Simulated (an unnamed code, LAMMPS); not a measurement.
# Amorphous 96SiO2-4P2O5 (mol %) (88 atoms): geometry optimisation

Aim: bring amorphous 96SiO2-4P2O5 (mol %) (88 atoms) to a nearby minimum of the energy and see what moves.

Program: the unnamed code. Level of theory: Kohn-Sham DFT, PBE, PAW (set soft_2), plane waves. Results are calculated unless marked as measured.

**1. Starting point**

The cell holds 88 atoms: 27 Si, 2 P and 59 O. Its edges and angles: a = 10.977 Å, b = 10.977 Å, c = 10.977 Å, α = 90.0°, β = 90.0°, γ = 90.0°. 88 atoms (27 Si, 2 P, 59 O) placed at random at 2.21 g/cm³, melted at 5000 K for 10 ps at fixed volume with the Morse and Coulomb pair potential with partial charges (Pedone, Malavasi, Menziani, Cormack and Segre, J. Phys. Chem. B 110, 11780 (2006)). Quenched from 5000 K to 300 K at 50 K/ps and fixed volume, held 5 ps, then minimised at fixed cell.

Before any run, some limits are plain. The quench rate of 50 K/ps is orders of magnitude faster than experiment, which tends to freeze in extra defects. The starting topology of bonds comes from the classical model. Only the Γ point is sampled in the main run, in a cell whose shortest periodic width is 11 Å.

**2. How the cell was made**

A classical potential makes the cell.

This step: classical MD, Morse and Coulomb pair potential with partial charges (Pedone, Malavasi, Menziani, Cormack and Segre, J. Phys. Chem. B 110, 11780 (2006)) (LAMMPS 22 Jul 2025 - Update 4).

in.lmp

```
# melt-quench of Si27P2O59
units metal
atom_style charge
boundary p p p
region box block 0 10.9769 0 10.9769 0 10.9769
create_box 3 box
mass 1 28.0850   # Si
mass 2 30.9738   # P
mass 3 15.9990   # O
create_atoms 1 random 27 38122 NULL overlap 1.5 maxtry 2000
create_atoms 2 random 2 38129 NULL overlap 1.5 maxtry 2000
create_atoms 3 random 59 38136 NULL overlap 1.5 maxtry 2000
pair_style hybrid/overlay pedone 5.5 coul/long 8.0
pair_coeff * * coul/long
pair_coeff 1 3 pedone 0.340554 2.006700 2.100000 1   # Si-O
pair_coeff 2 3 pedone 0.831326 2.585833 1.800790 1   # P-O
pair_coeff 3 3 pedone 0.042395 1.379316 3.618701 22   # O-O
set type 1 charge 2.4
set type 2 charge 3
set type 3 charge -1.2
kspace_style pppm 1.0e-4
neigh_modify delay 0 every 1 check yes
thermo_style custom step time temp pe press density
thermo_modify norm yes
timestep 0.002
thermo 100
min_style cg
minimize 1e-4 1e-4 200 2000
reset_timestep 0
velocity all create 5000 38123 mom yes dist gaussian
fix lim all nve/limit 0.05
fix lan all langevin 5000 5000 0.2 38124 zero yes
thermo 500
run 1000 post no
# [... 10 lines left out ...]
thermo 1250
fix md all nvt temp 300 300 0.2
run 2500 post no
unfix md
thermo 100
min_style cg
minimize 0 1e-3 2000 20000
write_dump all custom glass.dump id type xs ys zs modify sort id
```

Started as:

```console
lmp -in in.lmp -log none -nocite
```

Numbers of over 12 decimals in the logs are rounded to 6 here.

Output:

```text
LAMMPS (22 Jul 2025 - Update 4)
Created orthogonal box = (0 0 0) to (10.9769 10.9769 10.9769)
Created 27 atoms
Created 2 atoms
Created 59 atoms
PPPM initialization ...
  G vector (1/distance) = 0.38159874
  grid = 12 12 12
  estimated relative force accuracy = 6.7499373e-05
   Step          Time           Temp          PotEng         Press         Density
         0   0              0             -1.8958159      429084.97      2.2148979
        86   0.172          0             -17.889892     -35359.411      2.2148979
Minimization stats:
  Stopping criterion = energy tolerance
  Energy initial, next-to-last, final =
      -1.8958158538973  -17.8887811304407  -17.8898918012339
  Force two-norm initial, final = 320.57871 2.7742157
  Iterations, force evaluations = 86 116
   Step          Time           Temp          PotEng         Press         Density
[... 12 lines left out ...]
[... 1 line left out ...]
   Step          Time           Temp          PotEng         Press         Density
[... 12 lines left out ...]
   Step          Time           Temp          PotEng         Press         Density
[... 2 lines left out ...]
     55000   110            294.61748     -18.107002     -14994.983      2.2148979
     55500   111            294.65163     -18.106647     -19488.912      2.2148979
   Step          Time           Temp          PotEng         Press         Density
     55500   111            294.65163     -18.106647     -19488.912      2.2148979
     55523   111.046        294.65163     -18.142918     -18457.113      2.2148979
Minimization stats:
  Stopping criterion = linesearch alpha is zero
  Energy initial, next-to-last, final =
     -18.1066472913103  -18.1429175599493  -18.1429175599493
  Force two-norm initial, final = 12.715971 0.29309169
  Iterations, force evaluations = 23 82
```

**3. Single point at the start**

The forces at the start show how far the geometry lies from a minimum of this functional.

input.yaml

```yaml
crystal:
  lattice:
    - [10.9769, 0.0, 0.0]
    - [0.0, 10.9769, 0.0]
    - [0.0, 0.0, 10.9769]
  atoms:
    - { symbol: Si, position: [0.28491, 0.8925, 0.97486] }
    - { symbol: Si, position: [0.02754, 0.24706, 0.4164] }
    - { symbol: Si, position: [0.06826, 0.24533, 0.12851] }
    - { symbol: Si, position: [0.2965, 0.1716, 0.98608] }
    - { symbol: Si, position: [0.57569, 0.45352, 0.73695] }
    - { symbol: Si, position: [0.29591, 0.13904, 0.37905] }
    - { symbol: Si, position: [0.9318, 0.00484, 0.01705] }
    - { symbol: Si, position: [0.83568, 0.01484, 0.75545] }
    - { symbol: Si, position: [0.56076, 0.57382, 0.47852] }
    - { symbol: Si, position: [0.16882, 0.61736, 0.73101] }
    - { symbol: Si, position: [0.72733, 0.97456, 0.21552] }
    - { symbol: Si, position: [0.48124, 0.98472, 0.54377] }
    - { symbol: Si, position: [0.95187, 0.51067, 0.07523] }
    - { symbol: Si, position: [0.96201, 0.97355, 0.51884] }
    - { symbol: Si, position: [0.05041, 0.63966, 0.31174] }
    - { symbol: Si, position: [0.06458, 0.74835, 0.95135] }
    - { symbol: Si, position: [0.69154, 0.5808, 0.9695] }
    - { symbol: Si, position: [0.50454, 0.33792, 0.29912] }
    - { symbol: Si, position: [0.70926, 0.82483, 0.43452] }
    - { symbol: Si, position: [0.43938, 0.53715, 0.10657] }
    - { symbol: Si, position: [0.39272, 0.78872, 0.72503] }
    - { symbol: Si, position: [0.64471, 0.1902, 0.63682] }
    - { symbol: Si, position: [0.16736, 0.89363, 0.34538] }
    - { symbol: Si, position: [0.64607, 0.82849, 0.84722] }
    - { symbol: Si, position: [0.74097, 0.216, 0.36234] }
    - { symbol: Si, position: [0.51145, 0.0014, 0.04383] }
    - { symbol: Si, position: [0.31787, 0.42869, 0.87276] }
    - { symbol: P, position: [0.98269, 0.50377, 0.54373] }
    - { symbol: P, position: [0.3286, 0.66938, 0.33341] }
    - { symbol: O, position: [0.56439, 0.53748, 0.61667] }
    - { symbol: O, position: [0.82671, 0.96992, 0.11129] }
    - { symbol: O, position: [0.33444, 0.85072, 0.84484] }
    - { symbol: O, position: [0.02828, 0.37912, 0.49792] }
    - { symbol: O, position: [0.43659, 0.12663, 0.01497] }
    - { symbol: O, position: [0.20851, 0.50282, 0.81304] }
    - { symbol: O, position: [0.53457, 0.08899, 0.63339] }
    - { symbol: O, position: [0.20378, 0.60405, 0.33918] }
    - { symbol: O, position: [0.7068, 0.72275, 0.92839] }
    - { symbol: O, position: [0.42371, 0.63681, 0.42886] }
    - { symbol: O, position: [0.38304, 0.63523, 0.20946] }
    - { symbol: O, position: [0.39196, 0.2447, 0.33034] }
    - { symbol: O, position: [0.944, 0.98458, 0.66233] }
    - { symbol: O, position: [0.8791, 0.04782, 0.88891] }
    - { symbol: O, position: [0.21668, 0.02289, 0.29972] }
    - { symbol: O, position: [0.67977, 0.20586, 0.49574] }
    - { symbol: O, position: [0.29907, 0.28408, 0.89243] }
    - { symbol: O, position: [0.60916, 0.31637, 0.69678] }
    - { symbol: O, position: [0.19407, 0.78795, 0.01601] }
    - { symbol: O, position: [0.2974, 0.68136, 0.69042] }
    - { symbol: O, position: [0.09818, 0.71982, 0.80997] }
    - { symbol: O, position: [0.96968, 0.11311, 0.46561] }
    - { symbol: O, position: [0.23889, 0.03398, 0.95775] }
    - { symbol: O, position: [0.58533, 0.93726, 0.93182] }
    - { symbol: O, position: [0.28854, 0.80193, 0.3495] }
    - { symbol: O, position: [0.59923, 0.91331, 0.48577] }
    - { symbol: O, position: [0.06267, 0.25525, 0.27198] }
    - { symbol: O, position: [0.756, 0.12299, 0.70131] }
    - { symbol: O, position: [0.86271, 0.49613, 0.60521] }
    - { symbol: O, position: [0.0815, 0.56191, 0.62689] }
    - { symbol: O, position: [0.0137, 0.62046, 0.99506] }
    - { symbol: O, position: [0.76268, 0.08043, 0.3085] }
    - { symbol: O, position: [0.99081, 0.56437, 0.20815] }
    - { symbol: O, position: [0.08811, 0.91372, 0.4672] }
    - { symbol: O, position: [0.99297, 0.87269, 0.97988] }
    - { symbol: O, position: [0.6584, 0.68429, 0.45291] }
    - { symbol: O, position: [0.8423, 0.88296, 0.48027] }
    - { symbol: O, position: [0.65769, 0.50529, 0.84762] }
    - { symbol: O, position: [0.39052, 0.05044, 0.45108] }
    - { symbol: O, position: [0.62916, 0.26863, 0.27938] }
    - { symbol: O, position: [0.40682, 0.88337, 0.61744] }
    - { symbol: O, position: [0.46224, 0.41758, 0.18574] }
    - { symbol: O, position: [0.85807, 0.29373, 0.36595] }
    - { symbol: O, position: [0.00333, 0.11961, 0.07886] }
    - { symbol: O, position: [0.21056, 0.22756, 0.09019] }
    - { symbol: O, position: [0.9852, 0.59508, 0.4351] }
    - { symbol: O, position: [0.59885, 0.00767, 0.15485] }
    - { symbol: O, position: [0.3471, 0.50055, 0.00122] }
    - { symbol: O, position: [0.00892, 0.3728, 0.07022] }
    - { symbol: O, position: [0.07301, 0.78476, 0.2837] }
    - { symbol: O, position: [0.53337, 0.76664, 0.77174] }
    - { symbol: O, position: [0.43854, 0.44769, 0.79415] }
    - { symbol: O, position: [0.54489, 0.44757, 0.39985] }
    - { symbol: O, position: [0.7153, 0.84961, 0.28968] }
    - { symbol: O, position: [0.18852, 0.20061, 0.45157] }
    - { symbol: O, position: [0.56682, 0.58054, 0.05197] }
    - { symbol: O, position: [0.74543, 0.89595, 0.76608] }
    - { symbol: O, position: [0.39816, 0.90704, 0.06559] }
    - { symbol: O, position: [0.80836, 0.52493, 0.03992] }
kpoints:
  mp_grid: { grid: [1, 1, 1] }
hamiltonian:
  xc: pbe
scf:
  occupations: { method: fermi_dirac, width: 0.025 }
output:
  forces: true
```

Started as:

```console
dft run input.yaml --threads 4 --pin off --max-ram 8192MiB --backend cpu --events-out ev --progress --plain --runs-dir out
```

Output:

```text
Engine: dft, x86_64-unknown-linux-gnu
Pseudopotentials: kind: paw
Pseudopotential: Si, paw, valence charge 4, recommended cutoff 420 eV (normal), Si.paw
Pseudopotential: P, paw, valence charge 5, recommended cutoff 420 eV (normal), P.paw
Pseudopotential: O, paw, valence charge 6, recommended cutoff 420 eV (normal), O.paw
[... 5 lines on functional and potentials left out ...]
Crystal: 88 atoms, lattice volume = 1322.632 Å³
Basis set: ecut = 420 eV, 25725 PW (Γ), exchange–correlation on 150×150×150 points (8 copies of the dense FFT grid, shifted against one another)
Bands: 324, of which v1, the nominal top of the filled ones, is band 236 counted from 1 (235 counted from 0)
Symmetry: 1 space group operations
Space group: P1 (ITA 1), of the structure as read, at distance tolerance 1.1e-4 Å
k-points: 1
[... 7 lines on functional and potentials left out ...]
Initial density: superposition of atomic densities (neutral atoms: chi_scale 0, normalization atom), corrected by the library's trained network
Initial wavefunctions: pseudopotential atomic-orbital guess
Functional: x = pbe(κ = 0.804, μ = 0.219515), c = pbe(β = 0.066725)
SCF iter   1: F=—  HF=-52238.681966 eV  |F-HF|=—  |Δ(HF+E_count)|=         —  Δρ=2.37e-3  dr2=8.87e-2  ethr=1.77e-3  ⟨swp⟩=7.0  Hψ=1705  notcnv=0  defer=56
preconditioner: auto → Resta (q_TF=auto, 2.298 Å⁻¹)  ε∞=2.9  [insulator: Δε(μ)=3.685 eV  Ē_g=16.275 eV  σ=0.025 eV  W_gap=1.00  n_scr=256 (ndim 8)  ℏωp=22.2 eV  f_vac=0.245  D(μ)=0.00/eV (n_scr^D=0)  ε∞_Penn≈2.9  vacuum switching on, ρ_ref=1.9e-2 e/Å³]
SCF iter   2: F=—  HF=-52238.678397 eV  |F-HF|=—  |Δ(HF+E_count)|=   3.57e-3  Δρ=1.20e-3  dr2=1.53e-2  ethr=1.88e-5  ⟨swp⟩=3.0  Hψ=569  notcnv=0  defer=82
SCF iter   3: F=—  HF=-52238.679938 eV  |F-HF|=—  |Δ(HF+E_count)|=   1.54e-3  Δρ=5.23e-4  dr2=3.59e-3  ethr=3.24e-6  ⟨swp⟩=3.0  Hψ=660  notcnv=0  defer=31
automatic band count: iteration 3 solves 273 bands in place of 324: the levels show a gap, and the empty bands left out lie too high to hold charge; the band table lists the bands solved (type scf.n_extra_bands for more)
SCF iter   4: F=—  HF=-52238.680435 eV  |F-HF|=—  |Δ(HF+E_count)|=   4.97e-4  Δρ=1.69e-4  dr2=2.92e-4  ethr=7.61e-7  ⟨swp⟩=3.0  Hψ=474  notcnv=0  defer=31
SCF iter   5: F=—  HF=-52238.680486 eV  |F-HF|=—  |Δ(HF+E_count)|=   5.13e-5  Δρ=7.41e-5  dr2=4.93e-5  ethr=6.19e-8  ⟨swp⟩=3.0  Hψ=479  notcnv=0  defer=31
SCF iter   6: F=—  HF=-52238.678404 eV  |F-HF|=—  |Δ(HF+E_count)|=   2.08e-3  Δρ=1.60e-5  dr2=2.13e-6  ethr=1.05e-8  ⟨swp⟩=3.0  Hψ=462  notcnv=0  defer=31
SCF iter   7: F=—  HF=-52238.678406 eV  |F-HF|=—  |Δ(HF+E_count)|=   1.72e-6  Δρ=7.67e-6  dr2=5.60e-7  ethr=4.52e-10  ⟨swp⟩=3.0  Hψ=482  notcnv=0  defer=31
SCF iter   8: F=-52238.678406 eV  HF=-52238.678406 eV  |F-HF|=5.77e-9  |Δ(HF+E_count)|=   9.13e-9  Δρ=1.88e-6  dr2=3.32e-8  ethr=2.12e-11  ⟨swp⟩=4.0  Hψ=1177  notcnv=0
SCF 1 converged in 8 iterations: F = -52238.678406 eV  dr2 = 3.32e-8
  greatest PAW one-centre occupation: 0.874 electrons in one spin orbital (limit 2), on the O atom at site 57 (counted from 0), in its partial waves of l = 0
SCF converged after 8 iterations
Free energy (F): -52238.678406 eV
Harris-Foulkes:  -52238.678406 eV  (|F-HF|=5.77e-9)
Internal energy: -52238.678406 eV  (E = F + TS)
E sigma→0 (E₀):  -52238.678406 eV
Fermi energy:    4.149103 eV
--- Per-component energies (eV) ---
  E_band       = -2781.370427
  E_kinetic    = 11901.031965
  E_local      = -37816.241532  (includes V_loc(G=0)·N_el)
  E_nonlocal   = 3538.119217
  E_hartree    = 14423.937191
  E_xc         = -5999.720592
  E_vxc        = -6984.951777  (∫ρ·V_xc dr)
  E_paw        = -24377.049060  (= ΣΔE_a)
  E_vpaw       = -2267.356791  (= ΣTr[D̂ρ^β])
  E_aug_tail   = 0.152372  (compensation charges beyond the density's cutoff)
  E_ewald      = -13908.907968
  E_smearing   = -0.000000  (= −TS)
  E_closure    = 0.000000  (closes the sum)
  Σ components = -52238.678406   (vs F -52238.678406, Δ=0.00e0)
--- Forces (eV/Å), atoms counted from 1 ---
  atom   1  Si     0.96888232     1.39973897    -0.97281041
  atom   2  Si    -1.08709326    -0.95573614    -0.17305523
  atom   3  Si    -0.30945588    -0.48256907    -0.47342629
  atom   4  Si     0.29523401    -2.25270394     0.21003659
  atom   5  Si    -1.05015920    -0.58077165     0.82800877
  atom   6  Si     0.07150255    -0.70992295     0.21690734
  atom   7  Si     0.39835063    -0.27632594     0.24902729
  atom   8  Si    -1.37981417    -0.82784333    -0.34089217
  atom   9  Si    -0.41211943    -0.52048714    -2.28085445
  atom  10  Si     0.54798326     0.52363839     0.69270421
  atom  11  Si     0.01931707     0.99800876     0.66485480
  atom  12  Si     1.54125310     0.28895609     0.11574101
  atom  13  Si     0.63568440     0.47358079    -0.09918906
  atom  14  Si    -1.04740821     0.48632721    -1.68068088
[...]
atom  87  O      0.34686959    -0.94269303     1.55419292
  atom  88  O     -0.03689326    -0.52766062     0.38645930
  max |Σ_I F_I| component: 1.29e-4 eV/Å
```

Wall time 7.9 s (4 threads of AMD EPYC 9R14 (Zen 4), shared host); peak memory 1.5 GiB.

The column dr2 measures how far the density is from self-consistency, as an energy; F and HF (Harris–Foulkes) agree once it is small.

The run gave:

```yaml
free_energy: -52238.6784 eV
free_energy_per_atom: -593.6213 eV/atom
scf_cycles: 8
r_m_s_force_component: 0.8385 eV/Å
longest_force: 3.216 eV/Å
fermi_energy: 4.149 eV
```

The r.m.s. force component of 0.84 eV/Å sets the starting point.

Neighbours are counted within 2.16 Å (O-Si), 1.98 Å (O-P).

Length of the force by element and coordination:

```csv
element,coordination,atoms,mean length of the force (eV/Å),spread,least,most
O,all,59,1.12,0.527,0.240,3.15
O,1,1,0.592,0,0.592,0.592
O,2,58,1.13,0.527,0.240,3.15
P,all,2,2.17,0.888,1.28,3.06
Si,all,27,1.64,0.647,0.545,3.22
Si,4,26,1.65,0.658,0.545,3.22
Si,5,1,1.46,0,1.46,1.46
```

(Part 1 of 4 ends here.)

[Logs are printed without paths, hosts, clocks, repeated set-up lines and the standing remarks that a program may print on its own settings, such as how far it seeks lower states.]

[Hosts, paths, dates, database ids (printed as entryN), source tags and the programs' standing remarks are cut or masked in the printed files.]
